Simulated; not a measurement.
# Formation energy and levels of the vacancy V_H in AlH3 (Fd-3m)

Charge states of V_H in AlH3 (Fd-3m), set against the band edges. Model: a cell of 128 host atoms with 1 H taken out.

Program: an electronic-structure code. Level of theory: place-levels on PBEsol runs: charge-transition levels and formation energies with image-charge correction and potential alignment at the atomic sites. Results are calculated unless marked as measured.

Most raw output is cut from this account.

## (1) Starting point

The cell holds 127 atoms: 32 Al and 95 H. Its edges and angles: a = 12.758 Å, b = 12.758 Å, c = 12.758 Å, α = 60.0°, β = 60.0°, γ = 60.0°. It derives from AlH3 (space group Fd-3m). Nearest the centre at fractional (0.348, 0.348, 0.652): Al19 at 1.72 Å, Al20 at 1.72 Å, H13 at 2.36 Å, H15 at 2.36 Å, H31 at 2.36 Å, H29 at 2.36 Å, H22 at 2.51 Å, H24 at 2.51 Å.

Screening for the image-charge correction: ε∞ = 3.61, ε0 = 7.73, computed on the host (DFPT, PBEsol).

The cell's shortest repeat is 12.8 Å.

## (2) What was run first

Levels follow from differences of total energies between charge states, each relaxed by itself.

Each atom starts 0.03 Å or so off its site in a random direction: a symmetric start keeps its symmetry, and would miss off-centre moves and Jahn–Teller distortions. Forces are taken at the zone centre alone. The cell holds 1 electron more than the neutral one, with a uniform background that keeps it neutral on the whole.

One of the inputs; charge, spin and start change from state to state.

Input file qm1.relax/input.yaml:

```yaml
crystal:
  lattice:
    - [0.0, 4.51051379, 4.51051379]
    - [4.51051379, 0.0, 4.51051379]
    - [4.51051379, 4.51051379, 0.0]
  atoms:
    - { symbol: Al, position: [0.125, 0.625, 0.625] }
    - { symbol: Al, position: [0.625, 0.125, 0.625] }
    - { symbol: Al, position: [0.625, 0.625, 0.125] }
    - { symbol: Al, position: [0.625, 0.625, 0.625] }
    - { symbol: H, position: [0.30329928, 0.30329928, 0.69670072] }
    - { symbol: H, position: [0.69670072, 0.69670072, 0.30329928] }
    - { symbol: H, position: [0.30329928, 0.69670072, 0.30329928] }
    - { symbol: H, position: [0.69670072, 0.30329928, 0.69670072] }
    - { symbol: H, position: [0.69670072, 0.30329928, 0.30329928] }
    - { symbol: H, position: [0.30329928, 0.69670072, 0.69670072] }
    - { symbol: H, position: [0.94670072, 0.94670072, 0.55329928] }
    - { symbol: H, position: [0.55329928, 0.55329928, 0.94670072] }
    - { symbol: H, position: [0.94670072, 0.55329928, 0.94670072] }
    - { symbol: H, position: [0.55329928, 0.94670072, 0.55329928] }
    - { symbol: H, position: [0.55329928, 0.94670072, 0.94670072] }
    - { symbol: H, position: [0.94670072, 0.55329928, 0.55329928] }
  supercell: [2, 2, 2]
  defects: [{ vacancy: 21 }]
total_charge: -1
basis:
  ecutwfc: 420
  xc_grid: 2
hamiltonian:
  xc: pbesol
kpoints:
  mp_grid: { grid: [1, 1, 1] }
scf:
  occupations: { method: fixed }
  max_iter: 60
output:
  forces: true
  charged_corrections: { epsilon: 3.61, static_epsilon: 7.73 }
relax:
  f_tol: 0.02
  max_steps: 80
  random_displacement: { amplitude: 0.03, seed: 9342 }
checkpoint:
  write: "../qm1.relax.run"
  compress: false
  write_wavefunctions: true
  write_every: 100000
```

Run with:

```console
dft run input.yaml --threads 4 --pin off --max-ram 6594MiB --backend cpu --events-out ev --progress --plain --runs-dir out
```

Defect states can disperse in a cell of this size, so the energy is taken again at a 2×2×2 shifted mesh, on the relaxed structure.

The run of this state that the levels use, under PBEsol:

Input file qm1.point/input.yaml:

```yaml
crystal:
  checkpoint: "../qm1.relax.run"
  host: checkpoint
total_charge: -1
basis:
  ecutwfc: 420
  xc_grid: 2
hamiltonian:
  xc: pbesol
kpoints:
  mp_grid: { grid: [2, 2, 2], shift: [0.5, 0.5, 0.5] }
scf:
  occupations: { method: fermi_dirac, width: 0.01 }
  max_iter: 60
output:
  forces: true
  eigenvalues: true
  charged_corrections:
    epsilon: 3.61
    static_epsilon: 7.73
    defect_position: [0.347455, 0.347455, 0.652545]
  eigenstates: { localisation: true }
  populations: true
  band_densities: [{ bands: [v1, v1] }, { bands: [c1, c1] }]
  write_density: true
  write_potential: true
  volumetric_format: npy
checkpoint:
  read: "../qm1.relax.run"
  write: "../qm1.point.run"
  compress: false
  write_wavefunctions: false
  write_every: 100000
```

Relaxations under PBEsol at the zone centre alone; times on 4 threads of Arm Neoverse V2, shared host:

| charge | moment (μB) | occupations | outcome | steps | largest displacement against the far atoms (Å) | time |
| --- | --- | --- | --- | --- | --- | --- |
| −1 | 0 | fixed | converged | 7 | 0.29 | 35 s |
| 0 | 1 | fixed | converged | 4 | 0.11 | 50 s |
| +1 | 0 | fixed | converged | 14 | 0.69 | 64 s |

Single points under PBEsol at a 2×2×2 shifted mesh; times on 4 threads of Arm Neoverse V2, shared host:

| charge | moment (μB) | occupations | outcome | time |
| --- | --- | --- | --- | --- |
| −1 | 0 | fermi-dirac | converged | 83 s |
| 0 | 1 | fermi-dirac | converged | 3.9 min |
| +1 | 0 | fermi-dirac | converged | 80 s |

Distances (Å) from the ideal centre to the nearest atoms after relaxation with PBEsol:

| charge | moment (μB) | 1. | 2. | 3. | 4. | 5. | 6. |
| --- | --- | --- | --- | --- | --- | --- | --- |
| −1 | 0 | Al 1.44 | Al 1.44 | H 2.31 | H 2.31 | H 2.31 | H 2.31 |
| 0 | 1 | Al 1.66 | Al 1.66 | H 2.27 | H 2.27 | H 2.27 | H 2.27 |
| +1 | 0 | H 1.90 | H 1.90 | Al 1.98 | Al 1.98 | H 2.18 | H 2.18 |

## (3) place-levels, PBEsol

A charged cell interacts with its images and the background, and its potential has another zero than the host's. place-levels removes the first by a point-charge model, screened by the static dielectric constant since the ions have relaxed around the charge, and the second by comparing potentials at atoms far from the defect.

The host is a run of the defect-free crystal in the same cutoffs, grids and k-points, so that basis and sampling errors cancel in part in the differences. The host is run in a cell of 16 atoms on a matching mesh. Its band edges are searched through the zone by a band path, so the gap is smaller than, or equal to, that on the mesh. Chemical potentials are energies per atom of H (H2 molecule), run with the same functional and cutoff.

Input file levels.point.yaml:

```yaml
host:
  run: host.point.run
states: [qm1.point.run, q0_M1.point.run, qp1.point.run]
geometry_from:
  qm1.point.run: qm1.relax.run
  q0_M1.point.run: q0_M1.relax.run
  qp1.point.run: qp1.relax.run
  host.point.run: host.relax.run
chemical_potentials:
  H:
    energy: -15.609288
    dataset: "<sha256 of the dataset>"
```

Run with:

```console
dft place-levels levels.point.yaml -- --threads 4 --pin off --max-ram 6594MiB
```

It took 0.24 s on 4 threads of Arm Neoverse V2, shared host.

Under PBEsol the gap is 2.94 eV, (+1/0) 1.67, (0/−1) 1.77 eV.

Levels between the charges placed, in eV above the valence top:

|  | gap (eV) | (+1/0) | (0/−1) |
| --- | --- | --- | --- |
| PBEsol | 2.94 | 1.67 | 1.77 |

Corrections by state:

| charge | moment (μB) | image terms and alignment (eV) | band filling (eV) | ε used | over the lowest of its charge, as the program ranks them, band filling apart (eV) |
| --- | --- | --- | --- | --- | --- |
| +1 | 0.0 | 0.204 | - | 7.73 | 0.000 |
| 0 | 1.0 | 0.000 | - | - | 0.000 |
| −1 | 0.0 | 0.223 | - | 7.73 | 0.000 |

From the program's caveats on the states, each cut to its opening words:

- charge +1, −1: how wide its charge is, is not read beside other atoms or cores, and a band state would take no correction
- charge +1: its displacements don't fall off away from the defect: farther atoms stand 0.038 Å off the host's places

The host's formation energy from the elements is -0.020 eV per atom; it sets how far the chemical potentials can move.

Limit set by the element alone; other compounds of these elements are not counted. Chemical potentials from the elements' reference states: Al 0.00 eV, H -0.03 eV. Formation energy by charge state (Al-rich; gap 2.94 eV):

| charge | at valence top (eV) | at conduction bottom (eV) | correction included (eV) |
| --- | --- | --- | --- |
| +1 | -0.36 | 2.58 | 0.20 |
| 0 | 1.31 | 1.31 | 0.00 |
| −1 | 3.07 | 0.13 | 0.22 |

```tsv
Fermi level (eV)	lowest formation energy (eV)
0.00	-0.36
0.27	-0.09
0.53	0.17
0.80	0.44
1.07	0.71
1.34	0.98
1.61	1.25
1.87	1.20
2.14	0.93
2.41	0.66
2.68	0.40
2.94	0.13
```

Limit set by the element alone; other compounds of these elements are not counted. Chemical potentials from the elements' reference states: H 0.00 eV, Al -0.08 eV. Formation energies (H-rich), with the Fermi level at the valence top and at the conduction bottom (gap 2.94 eV):

| charge | at valence top (eV) | at conduction bottom (eV) | correction included (eV) |
| --- | --- | --- | --- |
| +1 | -0.33 | 2.61 | 0.20 |
| 0 | 1.33 | 1.33 | 0.00 |
| −1 | 3.10 | 0.16 | 0.22 |

```tsv
Fermi level (eV)	lowest formation energy (eV)
0.00	-0.33
0.27	-0.07
0.53	0.20
0.80	0.47
1.07	0.74
1.34	1.00
1.61	1.27
1.87	1.23
2.14	0.96
2.41	0.69
2.68	0.42
2.94	0.16
```

## (4) Effect of the sampling

The relaxations' own energies give the levels at their sampling, for comparison.

Input file levels.relax_mesh.yaml:

```yaml
host:
  run: host.relax.run
states: [qm1.relax.run, q0_M1.relax.run, qp1.relax.run]
chemical_potentials:
  H:
    energy: -15.609288
    dataset: "<sha256 of the dataset>"
```

Run with:

```console
dft place-levels levels.relax_mesh.yaml -- --threads 4 --pin off --max-ram 6594MiB
```

Wall time 0.13 s (4 threads).

Levels between neighbouring charges, in eV above the valence top:

|  | gap (eV) | (+1/0) | (0/−1) |
| --- | --- | --- | --- |
| the zone centre alone | 2.94 | 1.68 | 1.79 |
| a 2×2×2 shifted mesh | 2.94 | 1.67 | 1.77 |

Going from the zone centre alone to a 2×2×2 shifted mesh moves the levels that carry no band-filling term by up to 0.02 eV and formation energies against the elements by up to 0.05 eV.

## (5) Placing the levels, r2SCAN

r2SCAN on the same structure is run to see how far the result rests on the functional, though not on the errors that semilocal functionals share; the sampling changes too, to the zone centre alone, so differences hold both changes.

qm1.r2scan/input.yaml, as its differences from qm1.point/input.yaml of step 2:

```diff
@@ -5,8 +5,8 @@
 basis:
-  ecutwfc: 420
+  ecutwfc: 500
   xc_grid: 2
 hamiltonian:
-  xc: pbesol
+  xc: r2scan
 kpoints:
-  mp_grid: { grid: [2, 2, 2], shift: [0.5, 0.5, 0.5] }
+  mp_grid: { grid: [1, 1, 1] }
 scf:
@@ -28,4 +28,3 @@
 checkpoint:
-  read: "../qm1.relax.run"
-  write: "../qm1.point.run"
+  write: "../qm1.r2scan.run"
   compress: false
```

Run time: 22 s. Hardware: 4 threads; peak memory 2.1 GiB; 86 s of CPU time.

Input file levels.r2scan.yaml:

```yaml
host:
  run: host.r2scan.run
states: [qm1.r2scan.run, q0_M1.r2scan.run, qp1.r2scan.run]
geometry_from:
  qm1.r2scan.run: qm1.relax.run
  q0_M1.r2scan.run: q0_M1.relax.run
  qp1.r2scan.run: qp1.relax.run
  host.r2scan.run: host.relax.run
chemical_potentials:
  H:
    energy: -15.945667
    dataset: "<sha256 of the dataset>"
```

Run with:

```console
dft place-levels levels.r2scan.yaml -- --threads 4 --pin off --max-ram 6594MiB
```

Run time: 0.24 s. Hardware: 4 threads.

Under r2SCAN the gap is 3.77 eV, (+1/0) 2.03, (0/−1) 2.44 eV.

## (6) The ladder

Levels between neighbouring charges, in eV above each run's own valence top:

|  | gap (eV) | (+1/0) | (0/−1) | CPU time a state at this stage (restarts are quicker than cold starts) |
| --- | --- | --- | --- | --- |
| PBEsol, 2×2×2 shifted mesh | 2.94 | 1.67 | 1.77 | 8.6 min |
| r2SCAN on PBEsol structures, zone centre alone | 3.77 | 2.03 | 2.44 | 2.7 min |

## (7) Outcome

```
gap of the host                                                          : 2.94 eV (PBEsol)
level (plus 1/0)                                                         : 1.67 eV above the valence top
level (0/minus 1)                                                        : 1.77 eV above the valence top
lowest of the charges placed, just above the valence top (0.02 eV)       : +1
lowest of the charges placed, just below the conduction bottom (0.02 eV) : −1
lowest formation energy at mid-gap of the charges run, Al-rich           : 1.11 eV
lowest formation energy at mid-gap of the charges run, H-rich            : 1.14 eV
```

Of the charges placed (−1, 0 and +1), the lowest changes at 1.67 eV (+1/0) and 1.77 eV (0/−1) above the valence top, in a gap of 2.94 eV. Charges above +1 and below −1 were not placed, so these runs say nothing of levels that involve them. States placed: +1 at 0 μB; 0 at 1 μB; −1 at 0 μB. Other spin states or structures, where not listed, weren't placed. Going from the zone centre alone to a 2×2×2 shifted mesh moves the levels that carry no band-filling term by up to 0.02 eV and formation energies against the elements by up to 0.05 eV. What this leaves open: PBEsol makes the gap too small and tends to spread out bound carriers.

[Logs are printed without paths, hosts, clocks, repeated set-up lines and the standing remarks that a program may print on its own settings, such as how far it seeks lower states.]

[Hosts, paths, dates, database ids (printed as entryN), source tags and the programs' standing remarks are cut or masked in the printed files.]

[Where a table of states has a column of steps, it counts the stored structures, which are thinned; the runs took as many ionic steps or more.]

[A defect's name tells the site on which it was built; relaxed atoms can leave that site.]

[For some hosts the program warned that the k-mesh of the response run may be too coarse for force constants and the static dielectric constant; such warnings are not shown here.]
